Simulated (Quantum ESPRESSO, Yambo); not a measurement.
# A GW chain in Yambo: NaC (Immm), part 2 of 3

Aim: the G0W0 gap of NaC (Immm) on PBE, step by step.

Quantum ESPRESSO 7.5 and Yambo 5.3.0; PBE and many-body steps on it, plane waves. Known limits of the many-body steps: not at the basis limit.

So far. Step 2 (Ground state): The gap is indirect, with the least direct gap 0.02 eV higher. Step 3 (Bands along the symmetry lines): The gap is 3.485 eV, −0.007 eV from the run before at this level.

### Step 4. Empty states on the mesh, 4×4×4 mesh, 119 bands

Level of this step: DFT, PBE, plane waves, norm-conserving pseudopotentials (Quantum ESPRESSO).

The sums over transitions need many empty states on a uniform mesh; this step solves for them.

The input, pw.in:

```
&control
  calculation = 'nscf'
  prefix = 'x'
  outdir = 'o'
  pseudo_dir = 'pseudo'
/
&system
  ibrav = 0
  nat = 4
  ntyp = 2
  ecutwfc = 76.0
  nbnd = 119
  force_symmorphic = .true.
/
&electrons
  conv_thr = 1e-9
  electron_maxstep = 80
  diago_full_acc = .true.
  diago_thr_init = 5e-6
/
ATOMIC_SPECIES
  Na 22.99 Na.upf
  C 12.011 C.upf
CELL_PARAMETERS angstrom
  -2.0946500000 2.6931000000 3.2003500000
  2.0946500000 -2.6931000000 3.2003500000
  2.0946500000 2.6931000000 -3.2003500000
ATOMIC_POSITIONS crystal
  Na 0.7545878557 0.7545878557 0.0000000000
  Na 0.2454121443 0.2454121443 0.0000000000
  C 0.6170913935 0.0000000000 0.6170913935
  C 0.3829086065 0.0000000000 0.3829086065
K_POINTS automatic
  4 4 4 0 0 0
```

Run with:

```console
$ OMP_NUM_THREADS=1 mpirun -n 4 pw.x -nk 4 -in pw.in > pw.out
```

Output:

```text
[banner, memory and clock lines left out]
Program PWSCF v.7.5 starts

     Atomic positions and unit cell read from directory:
     o/x.save/

     Message from routine setup:
     using ibrav=0 with symmetry is DISCOURAGED, use correct ibrav instead

     G-vector sticks info

     bravais-lattice index     =            0
     lattice parameter (alat)  =       8.8399  a.u.
     unit-cell volume          =     487.3242 (a.u.)^3
     number of atoms/cell      =            4
     number of atomic types    =            2
     number of electrons       =        26.00
     number of Kohn-Sham states=          119
     kinetic-energy cutoff     =      76.0000  Ry
     charge density cutoff     =     304.0000  Ry
     Exchange-correlation= PBE
                           (   1   4   3   4   0   0   0)

     celldm(1)=   8.839917  celldm(2)=   0.000000  celldm(3)=   0.000000
     celldm(4)=   0.000000  celldm(5)=   0.000000  celldm(6)=   0.000000

     crystal axes: (cart. coord. in units of alat)
               a(1) = (  -0.447777   0.575709   0.684145 )
               a(2) = (   0.447777  -0.575709   0.684145 )
               a(3) = (   0.447777   0.575709  -0.684145 )

     reciprocal axes: (cart. coord. in units 2 pi/alat)
               b(1) = (  0.000000  0.868494  0.730839 )
               b(2) = (  1.116626 -0.000000  0.730839 )
               b(3) = (  1.116626  0.868494  0.000000 )
     Pseudo is Norm-conserving, Zval =  9.0
     Generated using ONCVPSP code by D. R. Hamann
     Using radial grid of 1992 points,  4 beta functions with:
     Pseudo is Norm-conserving + core correction, Zval =  4.0
     Generated using ONCVPSP code by D. R. Hamann
     Using radial grid of 1248 points,  4 beta functions with:
     Na                9.00    22.99000     Na( 1.00)
     C                 4.00    12.01100     C ( 1.00)

      8 Sym. Ops., with inversion, found

   Cartesian axes

     site n.     atom                  positions (alat units)
         1        Na     tau(   1) = (   0.0000000  -0.0000000   1.0324950  )
         2        Na     tau(   2) = (  -0.0000000  -0.0000000   0.3357950  )
         3        C      tau(   3) = (  -0.0000000   0.7105304   0.0000000  )
         4        C      tau(   4) = (  -0.0000000   0.4408880  -0.0000000  )

     number of k points=    18
                       cart. coord. in units 2pi/alat
        k(    1) = (   0.0000000   0.0000000   0.0000000), wk =   0.0312500
        k(    2) = (   0.2791566   0.2171235   0.0000000), wk =   0.1250000
        k(    3) = (  -0.5583132  -0.4342470   0.0000000), wk =   0.0625000
[...]
[... 6 further rows ...]
        k(   17) = (  -0.5583132   0.0000000   0.0000000), wk =   0.0625000
        k(   18) = (  -1.1166263  -0.8684941  -0.7308392), wk =   0.0312500

     Dense  grid:    43609 G-vectors     FFT dimensions: (  50,  50,  50)

     The potential is recalculated from file :
     o/x.save/charge-density

     Starting wfcs are   18 randomized atomic wfcs +  101 random wfcs

     Band Structure Calculation

     End of band structure calculation

          k = 0.0000 0.0000 0.0000 (  5449 PWs)   bands (ev):

   -48.7325 -48.7227 -20.6939 -20.6899 -20.6806 -20.6622 -20.6452 -20.6180
   -10.6095  -1.3757  -0.2869   0.4867   0.5779   5.6896   6.9505   7.1174
    10.4413  11.7633  12.1301  12.2831  12.7686  13.3510  15.1914  15.2024
[...]
[... 3 further rows ...]
[...]
69.2224  69.9923  70.0003  70.3822  70.9121  71.4643  71.4753

          k = 0.2792 0.2171 0.0000 (  5458 PWs)   bands (ev):

[...]
[... 3 further rows ...]
[...]
68.7092  69.3086  69.9196  70.1828  70.6938  70.8118  71.9881

          k =-0.5583-0.4342 0.0000 (  5450 PWs)   bands (ev):

[...]
49.7164  50.5649  50.6861  51.2586  51.5728  51.8120  52.7834  53.8673
     [... 3 further rows ...]
    64.8501  65.1251  65.3341  66.3596  66.4234  66.5201  67.3690  67.9952
    68.1755  69.2353  69.5629  69.8550  70.2722  71.3707  72.8356

          k = 0.2792-0.0000 0.1827 (  5452 PWs)   bands (ev):

     [... further k-points ...]

     highest occupied, lowest unoccupied level (ev):     1.2748    4.7598

     XML data file, pseudopotentials, collected wavefunctions
```

It took 27 s on 4 MPI ranks of Arm Neoverse V1, shared host; peak memory 0.43 GiB.

This step gave:

```
gap                                                           : 3.485 eV
k of the valence top                                          : 0.25, 0.25, 0.25
k of the conduction bottom                                    : 0, 0, -0.5
least direct gap                                              : 3.517 eV
k points computed                                             : 18
lowest point of the top converged band, above the valence top : 70.1935 eV
```

On this mesh the gap is 3.485 eV.

### Step 5. Conversion and set-up

This step: Yambo 5.3.0; conversion and set-up on PBE, plane waves, norm-conserving pseudopotentials.

The states are converted to the many-body program's format and the q mesh is built.

Run with:

```console
$ (cd o/x.save; p2y > p2y.log; mv SAVE ../..); yambo > setup.log
```

Output:

```text
 Yambo, version 5.3.0

 [02] CORE Variables Setup
 =========================

  [02.01] Unit cells
  ==================

  Cell kind             :  Unknown
  Atoms in the cell     :  Na  C
  number of Na atoms    :  2
  number of C  atoms    :  2

  List of atomic masses
  Mass of Na    :  22.99000
  Mass of C     :  12.01100

  List of atomic coordinates    : [cc]
  Na1       :  0.30047E-16 -0.11768E-15   9.1272      order 1
  Na2       : -0.42860E-16 -0.23572E-16   2.9684      order 2
  C1       : -0.18342E-15   6.2810      0.22644E-15  order 3
  C2       : -0.61935E-16   3.8974     -0.22644E-15  order 4

  Alat factors          :  6.047785  6.047785  6.047785 [a.u.]
  Direct lattice volume :  487.3242 [a.u.]
  Direct lattice vectors:  A[ 1 ]  A[ 2 ]  A[ 3 ]
   A[ 1 ]: -0.654507  0.841502  1.000000  [iru]
  -3.958315  5.089221  6.047785  [cc]
   A[ 2 ]:  0.654507 -0.841502  1.000000  [iru]
   3.958315 -5.089221  6.047785  [cc]
   A[ 3 ]:  0.654507  0.841502 -1.000000  [iru]
   3.958315  5.089221 -6.047785  [cc]

  Recip. lattice volume :  0.509004 [a.u.]
  Recip. lattice vectors:  B[ 1 ]  B[ 2 ]  B[ 3 ]
   B[ 1 ]:  0.13074E-16  0.59418      0.50000      [iku]
   0.13583E-16  0.61730      0.51946      [cc]
   B[ 2 ]:  0.76393     -0.19116E-16  0.50000      [iku]
   0.79367     -0.19860E-16  0.51946      [cc]
   B[ 3 ]:  0.76393      0.59418      0.17536E-16  [iku]
   0.79367      0.61730      0.18219E-16  [cc]

  [02.02] Symmetries
  ==================

  Inversion symmetry    : yes
  Spatial inversion     : yes
  Inversion index       :   5
  K-space Time-reversal : no
  Magnetic symmetries   : no
  Group table correct   : yes
  Symmetries units      :  [cc]

   [S 1]:   1.0000      0.58819E-16 -0.10011E-18 -0.24027E-17   1.0000      0.25895E-16  0.28632E-16 -0.20601E-17   1.0000
   [S 2]:  -1.0000     -0.58819E-16 -0.10011E-18  0.24027E-17  -1.0000      0.25895E-16 -0.28632E-16  0.20601E-17   1.0000
   [S 3]:  -1.0000      0.58819E-16  0.10011E-18  0.24027E-17   1.0000     -0.25895E-16 -0.28632E-16 -0.20601E-17  -1.0000
[...]
[S 7]:   1.0000     -0.58819E-16 -0.10011E-18 -0.24027E-17  -1.0000      0.25895E-16  0.28632E-16  0.20601E-17   1.0000
   [S 8]:  -1.0000      0.58819E-16 -0.10011E-18  0.24027E-17   1.0000      0.25895E-16 -0.28632E-16 -0.20601E-17   1.0000

  [02.03] Reciprocal space
  ========================

  nG shells         :   5896
  nG charge         :   43609
  nG WFs            :   7831
  nC WFs            :   5468
  G-vecs. in first 80 shells:  [ Number ]
     1    5    9   13   15   17   25   33   35
    39   43   47   55   59   63   67   71   73
    81   89   97  105  113  117  121  125  129
[...]
407   409   417   425   433   437   445   453
  ...
  Shell energy in first 80 shells:  [ mHa ]
[...]
K [14]         [rlu]:  0.250000 -0.500000 -0.250000
         WF components:   5450
  [... 3 further k-points ...]
  K [18]         [rlu]: -0.500000 -0.500000 -0.500000
         WF components:   5428

  [02.05] Energies & Occupations
  ==============================

  [X] === General ===
  [X] Electronic Temperature                        :  0.000000  0.000000 [eV K]
  [X] Bosonic    Temperature                        :  0.000000  0.000000 [eV K]
  [X] Finite Temperature mode                       : no
  [X] El. density                                   :  0.36004E+24 [cm-3]
  [X] Fermi Level                                   :  1.274776 [eV]

  [X] === Gaps and Widths ===
  [X] Conduction Band Min                           :  3.485024 [eV]
  [X] Valence Band Max                              :  0.000000 [eV]
  [X] Filled Bands                                  :  13
  [X] Empty Bands                                   :   14  119
  [X] Direct Gap                                    :  3.516905 [eV]
  [X] Direct Gap localized at k                     :  3
  [X] Indirect Gap                                  :  3.485024 [eV]
  [X] Indirect Gap between kpts                     :  11   3
  [X] Last valence band width                       :  0.696901 [eV]
  [X] 1st conduction band width                     :  2.361119 [eV]

  E @ K [ 1]:  [eV]
  -50.00723 -49.99749 -21.96872 -21.96472 -21.95539 -21.93693 -21.92001 -21.89272
[...]
occ @ K [ 1]
[...]
E @ K [ 2]:  [eV]
[...]
occ @ K [ 2]
[...]
E @ K [ 3]:  [eV]
[...]
occ @ K [ 3]
[...]
E @ K [ 8]:  [eV]
[...]
occ @ K [ 8]
[...]
E @ K [ 9]:  [eV]
[...]
occ @ K [ 9]
[...]
E @ K [10]:  [eV]
[...]
occ @ K [10]
[...]
E @ K [11]:  [eV]
[...]
occ @ K [11]
[...]
E @ K [12]:  [eV]
[...]
occ @ K [12]
[...]
E @ K [13]:  [eV]
[...]
occ @ K [13]
[...]
E @ K [14]:  [eV]
[...]
occ @ K [14]
[...]
[... 3 further k-points ...]
  E @ K [18]:  [eV]
[...]
occ @ K [18]
[...]
0.000000  0.000000  0.000000  0.000000  0.000000  0.000000  0.000000  0.000000
   0.000000  0.000000  0.000000  0.000000  0.000000  0.000000  0.000000  0.000000

 [03] Transferred momenta grid and indexing
 ==========================================

 IBZ Q-points                                      :  18
 BZ  Q-points                                      :   64

 K/Q-points units:
 rlu = crystal or reduced units; cc = cartesian coordinates; iku = interal k-units

 Q [ 1]         [rlu]:  0.000000  0.000000  0.000000
 Q [ 2]         [rlu]:  0.17156E-16 -0.73269E-18  0.25000
 Q [ 3]         [rlu]: -0.79274E-16  0.46428E-16 -0.50000
[...]
Q [ 8]         [rlu]: -0.12718E-15 -0.50000      0.98349E-16
 Q [ 9]         [rlu]: -0.45998E-16 -0.50000      0.25000
 Q [10]         [rlu]: -0.28291E-15  0.50000     -0.50000
     [... 6 further rows ...]
 Q [17]         [rlu]:  0.250000 -0.250000 -0.250000
 Q [18]         [rlu]:  0.500000  0.500000 -0.500000

  [03.01] X indexes
  =================

   [03.01.01] Sigma indexes
   ========================

 [06] Game Over & Game summary
```

[end of part 2 of 3]

[Paths, hosts, dates, memory and timing lines, banners, echoed tables and standing remarks are left out of the program output.]

[Logs are printed without paths, hosts, clocks, repeated set-up lines and the standing remarks that a program may print on its own settings, such as how far it seeks lower states.]

[Runs of the session that timed out or met a known fault of the program may be left out.]

[Hosts, paths, dates, database ids (printed as entryN), source tags and the programs' standing remarks are cut or masked in the printed files.]
